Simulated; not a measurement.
# A frame of ionic liquid triethylsulfonium Cl- from 400 K (115 atoms): where an added charge goes

Aim: add and remove one electron in a frame of ionic liquid triethylsulfonium Cl- from 400 K (115 atoms), with atoms held and relaxed, and read trapping energy and localisation.

Main program and level: unnamed code; Kohn-Sham DFT, revPBE+D4, PAW (set soft_2), plane waves.

### 1. Set-up

The cell holds 115 atoms: 30 C, 5 S, 75 H and 5 Cl. Cell: a = 10.614 Å, b = 10.614 Å, c = 10.614 Å, α = 90.0°, β = 90.0°, γ = 90.0°. 5 triethylsulfonium, 5 Cl- placed at random, at 1.07 g/cm³; overlaps pushed apart, then 10 ps at 700 K with Joung-Cheatham ions (J. Phys. Chem. B 112, 9020 (2008)); MMFF94 bonds, angles, torsions, charges and radii (Halgren, J. Comput. Chem. 17, 490 (1996)) in harmonic and 12-6 forms; charges of ions scaled by 0.8. Snapshot after 30 ps at 400 K and fixed volume.

What the set-up can't give: The network of contacts between molecules at the start is that of the classical potential that made the cell, and needn't be the one that DFT or experiment would give. Sampling is at Γ alone, for a cell whose shortest periodic width is 11 Å. The liquid is relaxed first, so the results are those of a frozen frame at zero temperature.

### 2. Single point at the start

The forces at the start show how far the geometry lies from a minimum of this functional.

Input file input.yaml:

```yaml
crystal:
  lattice:
    - [10.61446, 0.0, 0.0]
    - [0.0, 10.61446, 0.0]
    - [0.0, 0.0, 10.61446]
  atoms:
    - { symbol: C, position: [0.44482, 0.42683, 0.90034] }
    - { symbol: C, position: [0.30565, 0.45746, 0.87493] }
    - { symbol: S, position: [0.27702, 0.44918, 0.7072] }
    - { symbol: C, position: [0.09653, 0.44823, 0.71569] }
    - { symbol: C, position: [0.02634, 0.54088, 0.8019] }
    - { symbol: C, position: [0.3018, 0.61534, 0.6609] }
    - { symbol: C, position: [0.32968, 0.63017, 0.52272] }
    - { symbol: H, position: [0.46537, 0.40834, 0.0003] }
    - { symbol: H, position: [0.51192, 0.49873, 0.86401] }
    - { symbol: H, position: [0.45614, 0.33699, 0.85758] }
    - { symbol: H, position: [0.28549, 0.54725, 0.91654] }
    - { symbol: H, position: [0.24709, 0.38448, 0.92129] }
    - { symbol: H, position: [0.05307, 0.35272, 0.72841] }
    - { symbol: H, position: [0.05634, 0.47611, 0.61853] }
    - { symbol: H, position: [0.03474, 0.63697, 0.77691] }
    - { symbol: H, position: [0.04244, 0.52858, 0.90324] }
    - { symbol: H, position: [0.92804, 0.52565, 0.79927] }
    - { symbol: H, position: [0.22882, 0.68174, 0.69636] }
    - { symbol: H, position: [0.38371, 0.642, 0.71101] }
    - { symbol: H, position: [0.4062, 0.69852, 0.50104] }
    - { symbol: H, position: [0.24618, 0.65308, 0.4696] }
    - { symbol: H, position: [0.36528, 0.53413, 0.49707] }
    - { symbol: C, position: [0.68826, 0.47132, 0.36884] }
    - { symbol: C, position: [0.62515, 0.58252, 0.32928] }
    - { symbol: S, position: [0.598, 0.57494, 0.15944] }
    - { symbol: C, position: [0.56139, 0.74492, 0.16662] }
    - { symbol: C, position: [0.42649, 0.75856, 0.22027] }
    - { symbol: C, position: [0.75976, 0.60454, 0.09867] }
    - { symbol: C, position: [0.81532, 0.4694, 0.08927] }
    - { symbol: H, position: [0.66442, 0.39012, 0.31152] }
    - { symbol: H, position: [0.79014, 0.4789, 0.35805] }
    - { symbol: H, position: [0.66336, 0.4576, 0.46589] }
    - { symbol: H, position: [0.52459, 0.57326, 0.37585] }
    - { symbol: H, position: [0.67696, 0.67148, 0.35256] }
    - { symbol: H, position: [0.62514, 0.80183, 0.23228] }
    - { symbol: H, position: [0.56254, 0.77707, 0.07484] }
    - { symbol: H, position: [0.38187, 0.84462, 0.18747] }
    - { symbol: H, position: [0.36958, 0.6867, 0.17803] }
    - { symbol: H, position: [0.41196, 0.73584, 0.32352] }
    - { symbol: H, position: [0.76372, 0.65461, 0.00876] }
    - { symbol: H, position: [0.81965, 0.65934, 0.16438] }
    - { symbol: H, position: [0.89758, 0.47, 0.03391] }
    - { symbol: H, position: [0.83152, 0.42144, 0.17559] }
    - { symbol: H, position: [0.73918, 0.41594, 0.0412] }
    - { symbol: C, position: [0.5232, 0.0513, 0.84869] }
    - { symbol: C, position: [0.6044, 0.97639, 0.76406] }
    - { symbol: S, position: [0.69686, 0.86391, 0.87007] }
    - { symbol: C, position: [0.82362, 0.97647, 0.90158] }
    - { symbol: C, position: [0.92249, 0.90619, 0.98415] }
    - { symbol: C, position: [0.76662, 0.77795, 0.73969] }
    - { symbol: C, position: [0.66629, 0.6835, 0.69588] }
    - { symbol: H, position: [0.43804, 0.07392, 0.79694] }
    - { symbol: H, position: [0.50017, 0.99649, 0.92763] }
    - { symbol: H, position: [0.56892, 0.13667, 0.86804] }
    - { symbol: H, position: [0.54708, 0.91575, 0.70096] }
    - { symbol: H, position: [0.67445, 0.03728, 0.70993] }
    - { symbol: H, position: [0.79291, 0.05577, 0.95742] }
    - { symbol: H, position: [0.86679, 0.01998, 0.82386] }
    - { symbol: H, position: [0.00644, 0.95659, 0.99963] }
    - { symbol: H, position: [0.89175, 0.87048, 0.07757] }
    - { symbol: H, position: [0.94666, 0.82668, 0.92389] }
    - { symbol: H, position: [0.79135, 0.84565, 0.66711] }
    - { symbol: H, position: [0.8496, 0.72087, 0.7606] }
    - { symbol: H, position: [0.62734, 0.64541, 0.78308] }
    - { symbol: H, position: [0.70408, 0.60434, 0.64048] }
    - { symbol: H, position: [0.58754, 0.72953, 0.64614] }
    - { symbol: C, position: [0.08537, 0.95392, 0.29578] }
    - { symbol: C, position: [0.12439, 0.97124, 0.42631] }
    - { symbol: S, position: [0.07273, 0.11331, 0.50047] }
    - { symbol: C, position: [0.89297, 0.11404, 0.48271] }
    - { symbol: C, position: [0.84439, 0.18807, 0.3649] }
    - { symbol: C, position: [0.06949, 0.05714, 0.66092] }
    - { symbol: C, position: [0.20449, 0.07782, 0.71529] }
    - { symbol: H, position: [0.11209, 0.03603, 0.2372] }
    - { symbol: H, position: [0.98707, 0.9456, 0.28568] }
    - { symbol: H, position: [0.13112, 0.8709, 0.24906] }
    - { symbol: H, position: [0.22565, 0.97816, 0.44224] }
    - { symbol: H, position: [0.09127, 0.89217, 0.48459] }
    [... 31 atom lines left out ...]
    - { symbol: H, position: [0.19626, 0.58943, 0.25195] }
    - { symbol: Cl, position: [0.95719, 0.67527, 0.48533] }
    - { symbol: Cl, position: [0.24374, 0.80598, 0.95196] }
    - { symbol: Cl, position: [0.02897, 0.21076, 0.01988] }
    - { symbol: Cl, position: [0.52929, 0.95428, 0.43846] }
    - { symbol: Cl, position: [0.73948, 0.33851, 0.77628] }
kpoints:
  mp_grid: { grid: [1, 1, 1] }
hamiltonian:
  xc: revpbe
  dispersion: d4
scf:
  occupations: { method: fixed }
output:
  forces: true
```

Started as:

```
$ dft run input.yaml --threads 4 --pin off --max-ram 8192MiB --backend cpu --events-out ev --progress --plain --runs-dir out
```

Numbers of over 12 decimals in the logs are rounded to 6 here.

The log of the run:

```text
Engine: dft, x86_64-unknown-linux-gnu
Pseudopotentials: kind: paw
Pseudopotential: C, paw, valence charge 4, recommended cutoff 420 eV (normal), C.paw
Pseudopotential: S, paw, valence charge 6, recommended cutoff 420 eV (normal), S.paw
Pseudopotential: H, paw, valence charge 1, recommended cutoff 420 eV (normal), H.paw
Pseudopotential: Cl, paw, valence charge 7, recommended cutoff 420 eV (normal), Cl.paw
[... 5 lines on functional and potentials left out ...]
Crystal: 115 atoms, lattice volume = 1195.897 Å³
Basis set: ecut = 420 eV, 23439 PW (Γ), exchange–correlation on 144×144×144 points (8 copies of the dense FFT grid, shifted against one another)
Bands: 245, of which v1, the nominal top of the filled ones, is band 130 counted from 1 (129 counted from 0)
Symmetry: 1 space group operations
Space group: P1 (ITA 1), of the structure as read, at distance tolerance 1.1e-4 Å
k-points: 1
[... 12 lines on functional and potentials left out ...]
Initial density: superposition of atomic densities (neutral atoms: chi_scale 0, normalization atom), corrected by the library's trained network
Initial wavefunctions: pseudopotential atomic-orbital guess
Functional: x = revpbe(κ = 1.245, μ = 0.219515), c = pbe(β = 0.066725)
SCF iter   1: F=—  HF=-18714.797479 eV  |F-HF|=—  |Δ(HF+E_count)|=         —  Δρ=6.24e-3  dr2=1.34e0  ethr=1.77e-3  ⟨swp⟩=5.0  Hψ=802  notcnv=0  defer=112
preconditioner: auto → Resta (q_TF=auto, 2.116 Å⁻¹)  ε∞=2.3  [insulator: Δε(μ)=2.535 eV  Ē_g=14.906 eV  n_scr=178 (ndim 8)  ℏωp=17.3 eV  f_vac=0.136  ε∞_Penn≈2.3]
SCF iter   2: F=—  HF=-18714.421903 eV  |F-HF|=—  |Δ(HF+E_count)|=   3.76e-1  Δρ=2.86e-3  dr2=1.91e-1  ethr=5.15e-4  ⟨swp⟩=2.0  Hψ=265  notcnv=0  defer=112
SCF iter   3: F=—  HF=-18714.383236 eV  |F-HF|=—  |Δ(HF+E_count)|=   3.87e-2  Δρ=1.19e-3  dr2=2.78e-2  ethr=7.36e-5  ⟨swp⟩=3.0  Hψ=203  notcnv=0  defer=34
automatic band count: iteration 3 solves 166 bands in place of 245: the levels show a gap, and the empty bands left out lie too high to hold charge; the band table lists the bands solved (type scf.n_extra_bands for more)
SCF iter   4: F=—  HF=-18714.382672 eV  |F-HF|=—  |Δ(HF+E_count)|=   5.65e-4  Δρ=5.02e-4  dr2=4.19e-3  ethr=1.07e-5  ⟨swp⟩=3.0  Hψ=284  notcnv=0  defer=34
SCF iter   5: F=—  HF=-18714.382498 eV  |F-HF|=—  |Δ(HF+E_count)|=   1.74e-4  Δρ=1.53e-4  dr2=3.52e-4  ethr=1.61e-6  ⟨swp⟩=2.0  Hψ=270  notcnv=0  defer=34
SCF iter   6: F=—  HF=-18714.382754 eV  |F-HF|=—  |Δ(HF+E_count)|=   2.56e-4  Δρ=3.99e-5  dr2=2.43e-5  ethr=1.35e-7  ⟨swp⟩=2.0  Hψ=267  notcnv=0  defer=34
SCF iter   7: F=—  HF=-18714.383804 eV  |F-HF|=—  |Δ(HF+E_count)|=   1.05e-3  Δρ=1.50e-5  dr2=3.70e-6  ethr=9.33e-9  ⟨swp⟩=2.0  Hψ=268  notcnv=0  defer=29
SCF iter   8: F=—  HF=-18714.383806 eV  |F-HF|=—  |Δ(HF+E_count)|=   2.20e-6  Δρ=4.79e-6  dr2=3.48e-7  ethr=1.42e-9  ⟨swp⟩=2.0  Hψ=268  notcnv=0  defer=29
SCF iter   9: F=-18714.383807 eV  HF=-18714.383807 eV  |F-HF|=3.09e-8  |Δ(HF+E_count)|=   4.04e-7  Δρ=1.54e-6  dr2=3.64e-8  ethr=3.85e-11  ⟨swp⟩=5.0  Hψ=556  notcnv=0
SCF 1 converged in 9 iterations: F = -18714.383807 eV  dr2 = 3.64e-8
  greatest PAW one-centre occupation: 0.908 electrons in one spin orbital (limit 2), on the Cl atom at site 113 (counted from 0), in its partial waves of l = 0
SCF converged after 9 iterations
Free energy (F): -18714.383807 eV
Harris-Foulkes:  -18714.383807 eV  (|F-HF|=3.09e-8)
Internal energy: -18714.383807 eV  (E = F + TS)
E sigma→0 (E₀):  -18714.383807 eV
Fermi energy:    0.948498 eV
--- Per-component energies (eV) ---
  E_band       = -1740.977330
  E_kinetic    = 5125.224485
  E_local      = -12808.061657  (includes V_loc(G=0)·N_el)
  E_nonlocal   = 1209.669460
  E_hartree    = 4351.628283
  E_xc         = -3158.077032
  E_vxc        = -3715.867038  (∫ρ·V_xc dr)
  E_paw        = -9370.293808  (= ΣΔE_a)
  E_vpaw       = -255.099677  (= ΣTr[D̂ρ^β])
  E_aug_tail   = -0.103204  (compensation charges beyond the density's cutoff)
  E_ewald      = -4049.778208
  E_disp       = -13.948776  (pairwise vdW)
  E_core_change = -0.643350  (= ΣΔE_core)
  E_smearing   = -0.000000  (= −TS)
  E_closure    = 0.000000  (closes the sum)
  Σ components = -18714.383807   (vs F -18714.383807, Δ=0.00e0)
--- Forces (eV/Å), atoms counted from 1 ---
  atom   1  C     -0.23562937     0.38628875     0.02749396
  atom   2  C      1.05812795    -0.80833014     1.17818636
  atom   3  S     -2.82151494     1.35194689     1.01105320
  atom   4  C     -2.20062040     0.20478977    -1.69412221
  atom   5  C      1.46684555    -0.68959893     1.24797628
  atom   6  C     -0.57378289     0.82652435     0.20277183
  atom   7  C      0.74198280    -1.17820084    -0.37676650
  atom   8  H     -0.32466011     0.44456398    -0.13880654
  atom   9  H     -0.34751934    -0.66183980     0.09201233
  atom  10  H      1.07197777    -0.85431165    -0.68497191
  atom  11  H     -0.80239690     1.11547207    -0.25893049
  atom  12  H     -0.19172216     0.13718584    -0.48578620
  atom  13  H      1.15144132     0.30150089     0.34507425
  atom  14  H      1.21043061    -0.21541770     0.75636547
[...]
atom 114  Cl    -0.04984632     0.19650126     0.06946247
  atom 115  Cl    -0.09073091    -0.14865415    -0.23331230
  max |Σ_I F_I| component: 1.23e-4 eV/Å
```

The job ended after 11 s (4 threads of Intel Xeon Platinum 8488C (Sapphire Rapids), shared host; peak memory 1.2 GiB; 33 s of CPU time).

The column dr2 measures how far the density is from self-consistency, as an energy; F and HF (Harris–Foulkes) agree once it is small.

The r.m.s. force at the start is 0.92 eV/Å.

### 3. Relaxation

With the cell held, the atoms are moved downhill towards a nearby minimum.

Input file input.yaml:

```yaml
crystal:
  lattice:
    - [10.61446, 0.0, 0.0]
    - [0.0, 10.61446, 0.0]
    - [0.0, 0.0, 10.61446]
  atoms:
    [... the 115 atom lines of step 2 ...]
kpoints:
  mp_grid: { grid: [1, 1, 1] }
hamiltonian:
  xc: revpbe
  dispersion: d4
scf:
  occupations: { method: fixed }
output:
  forces: true
relax:
  f_tol: 0.06
  max_steps: 150
```

The log of the run:

```text
[...]
Crystal: 115 atoms, lattice volume = 1195.897 Å³
Basis set: ecut = 420 eV, 23439 PW (Γ), exchange–correlation on 144×144×144 points (8 copies of the dense FFT grid, shifted against one another)
Bands: 245, of which v1, the nominal top of the filled ones, is band 130 counted from 1 (129 counted from 0)
Symmetry: 1 space group operations
[...]
k-points: 1
[...]
SCF iter   1: F=—  HF=-18714.797480 eV  |F-HF|=—  |Δ(HF+E_count)|=         —  Δρ=6.24e-3  dr2=1.34e0  ethr=1.77e-3  ⟨swp⟩=5.0  Hψ=802  notcnv=0  defer=112
[...]
SCF iter   7: F=-18714.383805 eV  HF=-18714.383804 eV  |F-HF|=7.36e-7  |Δ(HF+E_count)|=   3.15e-5  Δρ=1.52e-5  dr2=3.78e-6  ethr=9.32e-9  ⟨swp⟩=4.0  Hψ=452  notcnv=0
SCF 1 converged in 7 iterations: F = -18714.383805 eV  dr2 = 3.78e-6
[...]
relax step   1: F+E_penalty+E_count = -18714.38380480 eV  Δ(F+E_penalty+E_count) = +0.000e0 eV  max|allowed force component| = 4.443e0 eV/Å  Δτ_max = 0.0000 Å  (7 SCF iters, dr2 threshold 9.00e-5 eV, accepted)
[... from here on, the SCF cycles and remarks between the steps are left out ...]
relax step   2: F+E_penalty+E_count = -18719.82268511 eV  Δ(F+E_penalty+E_count) = -5.439e0 eV  max|allowed force component| = 1.406e0 eV/Å  Δτ_max = 0.1900 Å  (7 SCF iters, dr2 threshold 1.00e-4 eV, accepted)
relax step   3: F+E_penalty+E_count = -18720.92005078 eV  Δ(F+E_penalty+E_count) = -1.097e0 eV  max|allowed force component| = 6.361e-1 eV/Å  Δτ_max = 0.1961 Å  (6 SCF iters, dr2 threshold 1.00e-4 eV, accepted)
relax step   4: F+E_penalty+E_count = -18721.25798059 eV  Δ(F+E_penalty+E_count) = -3.379e-1 eV  max|allowed force component| = 2.342e-1 eV/Å  Δτ_max = 0.1937 Å  (6 SCF iters, dr2 threshold 4.05e-5 eV, accepted)
relax step   5: F+E_penalty+E_count = -18721.45864739 eV  Δ(F+E_penalty+E_count) = -2.007e-1 eV  max|allowed force component| = 1.424e-1 eV/Å  Δτ_max = 0.1931 Å  (6 SCF iters, dr2 threshold 7.43e-6 eV, accepted)
relax step   6: F+E_penalty+E_count = -18721.58206673 eV  Δ(F+E_penalty+E_count) = -1.234e-1 eV  max|allowed force component| = 1.101e-1 eV/Å  Δτ_max = 0.1927 Å  (8 SCF iters, accepted)
relax step   7: F+E_penalty+E_count = -18721.69207467 eV  Δ(F+E_penalty+E_count) = -1.100e-1 eV  max|allowed force component| = 7.991e-2 eV/Å  Δτ_max = 0.1949 Å  (7 SCF iters, dr2 threshold 4.49e-6 eV, accepted)
relax step   8: F+E_penalty+E_count = -18721.79833092 eV  Δ(F+E_penalty+E_count) = -1.063e-1 eV  max|allowed force component| = 1.100e-1 eV/Å  Δτ_max = 0.1969 Å  (8 SCF iters, accepted)
relax step   9: F+E_penalty+E_count = -18721.86664734 eV  Δ(F+E_penalty+E_count) = -6.832e-2 eV  max|allowed force component| = 1.550e-1 eV/Å  Δτ_max = 0.1949 Å  (6 SCF iters, dr2 threshold 6.36e-6 eV, accepted)
relax step  10: F+E_penalty+E_count = -18721.93257899 eV  Δ(F+E_penalty+E_count) = -6.593e-2 eV  max|allowed force component| = 1.049e-1 eV/Å  Δτ_max = 0.1947 Å  (6 SCF iters, dr2 threshold 2.40e-5 eV, accepted)
relax step  11: F+E_penalty+E_count = -18721.99294612 eV  Δ(F+E_penalty+E_count) = -6.037e-2 eV  max|allowed force component| = 7.474e-2 eV/Å  Δτ_max = 0.1965 Å  (6 SCF iters, dr2 threshold 5.04e-6 eV, accepted)
relax step  12: F+E_penalty+E_count = -18722.04962934 eV  Δ(F+E_penalty+E_count) = -5.668e-2 eV  max|allowed force component| = 7.545e-2 eV/Å  Δτ_max = 0.1955 Å  (8 SCF iters, accepted)
relax step  13: F+E_penalty+E_count = -18722.10176165 eV  Δ(F+E_penalty+E_count) = -5.213e-2 eV  max|allowed force component| = 4.498e-2 eV/Å  Δτ_max = 0.1953 Å  (8 SCF iters, accepted)
relax step  14: F+E_penalty+E_count = -18722.15249973 eV  Δ(F+E_penalty+E_count) = -5.074e-2 eV  max|allowed force component| = 6.121e-2 eV/Å  Δτ_max = 0.1952 Å  (8 SCF iters, accepted)
relax step  15: F+E_penalty+E_count = -18722.19895546 eV  Δ(F+E_penalty+E_count) = -4.646e-2 eV  max|allowed force component| = 1.062e-1 eV/Å  Δτ_max = 0.1970 Å  (8 SCF iters, accepted)
relax step  16: F+E_penalty+E_count = -18722.25473902 eV  Δ(F+E_penalty+E_count) = -5.578e-2 eV  max|allowed force component| = 2.279e-1 eV/Å  Δτ_max = 0.1955 Å  (7 SCF iters, dr2 threshold 1.13e-5 eV, accepted)
relax step  17: F+E_penalty+E_count = -18722.29572273 eV  Δ(F+E_penalty+E_count) = -4.098e-2 eV  max|allowed force component| = 2.481e-1 eV/Å  Δτ_max = 0.1950 Å  (6 SCF iters, dr2 threshold 5.19e-5 eV, accepted)
relax step  18: F+E_penalty+E_count = -18722.35049111 eV  Δ(F+E_penalty+E_count) = -5.477e-2 eV  max|allowed force component| = 2.898e-1 eV/Å  Δτ_max = 0.1954 Å  (6 SCF iters, dr2 threshold 6.15e-5 eV, accepted)
relax step  19: F+E_penalty+E_count = -18722.39812703 eV  Δ(F+E_penalty+E_count) = -4.764e-2 eV  max|allowed force component| = 4.036e-1 eV/Å  Δτ_max = 0.1952 Å  (6 SCF iters, dr2 threshold 8.40e-5 eV, accepted)
relax step  20: F+E_penalty+E_count = -18722.44177394 eV  Δ(F+E_penalty+E_count) = -4.365e-2 eV  max|allowed force component| = 5.225e-1 eV/Å  Δτ_max = 0.1945 Å  (6 SCF iters, dr2 threshold 1.00e-4 eV, accepted)
relax step  21: F+E_penalty+E_count = -18722.48569456 eV  Δ(F+E_penalty+E_count) = -4.392e-2 eV  max|allowed force component| = 5.556e-1 eV/Å  Δτ_max = 0.1941 Å  (6 SCF iters, dr2 threshold 1.00e-4 eV, accepted)
relax step  22: F+E_penalty+E_count = -18722.53665336 eV  Δ(F+E_penalty+E_count) = -5.096e-2 eV  max|allowed force component| = 4.000e-1 eV/Å  Δτ_max = 0.1926 Å  (6 SCF iters, dr2 threshold 1.00e-4 eV, accepted)
relax step  23: F+E_penalty+E_count = -18722.57516134 eV  Δ(F+E_penalty+E_count) = -3.851e-2 eV  max|allowed force component| = 1.257e-1 eV/Å  Δτ_max = 0.1927 Å  (6 SCF iters, dr2 threshold 8.29e-5 eV, accepted)
relax step  24: F+E_penalty+E_count = -18722.56822519 eV  Δ(F+E_penalty+E_count) = +6.936e-3 eV  max|allowed force component| = 2.240e-1 eV/Å  Δτ_max = 0.1906 Å  (8 SCF iters, rejected (line search))
relax step  25: F+E_penalty+E_count = -18722.59510465 eV  Δ(F+E_penalty+E_count) = -1.994e-2 eV  max|allowed force component| = 4.823e-2 eV/Å  Δτ_max = 0.0932 Å  (7 SCF iters, accepted)
relax step  26: F+E_penalty+E_count = -18722.60783243 eV  Δ(F+E_penalty+E_count) = -1.273e-2 eV  max|allowed force component| = 3.518e-2 eV/Å  Δτ_max = 0.0974 Å  (8 SCF iters, accepted)
relax step  27: F+E_penalty+E_count = -18722.62219754 eV  Δ(F+E_penalty+E_count) = -1.437e-2 eV  max|allowed force component| = 4.410e-2 eV/Å  Δτ_max = 0.1431 Å  (8 SCF iters, accepted)
SCF converged after 8 iterations
Free energy (F): -18722.622198 eV
[...]
Internal energy: -18722.622198 eV  (E = F + TS)
E sigma→0 (E₀):  -18722.622198 eV
Fermi energy:    0.186640 eV
[...]
Σ components = -18722.622198   (vs F -18722.622198, Δ=0.00e0)
--- Forces (eV/Å), atoms counted from 1 ---
  atom   1  C      0.01990257     0.00501844     0.00268301
  atom   2  C     -0.01309783    -0.00638259    -0.00196847
  atom   3  S     -0.00111821     0.03935860     0.02505898
  atom   4  C     -0.00466257    -0.00927791    -0.00257064
[...]
atom 115  Cl     0.00300336     0.00256525    -0.00000384
  max |Σ_I F_I| component: 8.26e-5 eV/Å
--- Relaxed structure (27 steps of the walk, 26 accepted, 0 SCFs on fresh bases) ---
  F+E_penalty+E_count = -18722.62219754 eV   max|allowed force component| = 4.410e-2 eV/Å
  atoms:
    - { symbol: C, position: [0.355917, 0.385843, 0.902774] }
    - { symbol: C, position: [0.232459, 0.457034, 0.886739] }
    - { symbol: S, position: [0.200961, 0.483884, 0.720695] }
    - { symbol: C, position: [0.031851, 0.510359, 0.711022] }
[...]
- { symbol: Cl, position: [0.847948, 0.227453, 0.638421] }
```

Run time: 2.5 min. Hardware: 4 threads; peak memory 1.2 GiB; 9 min of CPU time.

The relaxation converged after 27 steps, 8.24 eV below its start, with a largest force component of 0.044 eV/Å.

(Continued in part 2 of 6.)

[Logs are printed without paths, hosts, clocks, repeated set-up lines and the standing remarks that a program may print on its own settings, such as how far it seeks lower states.]

[Hosts, paths, dates, database ids (printed as entryN), source tags and the programs' standing remarks are cut or masked in the printed files.]

[The MMFF94 radii named for the starting cell were scaled by 0.96; in molecules described by MMFF94, hydrogen bound to N, O or S took a small fixed 12-6 site in their place.]
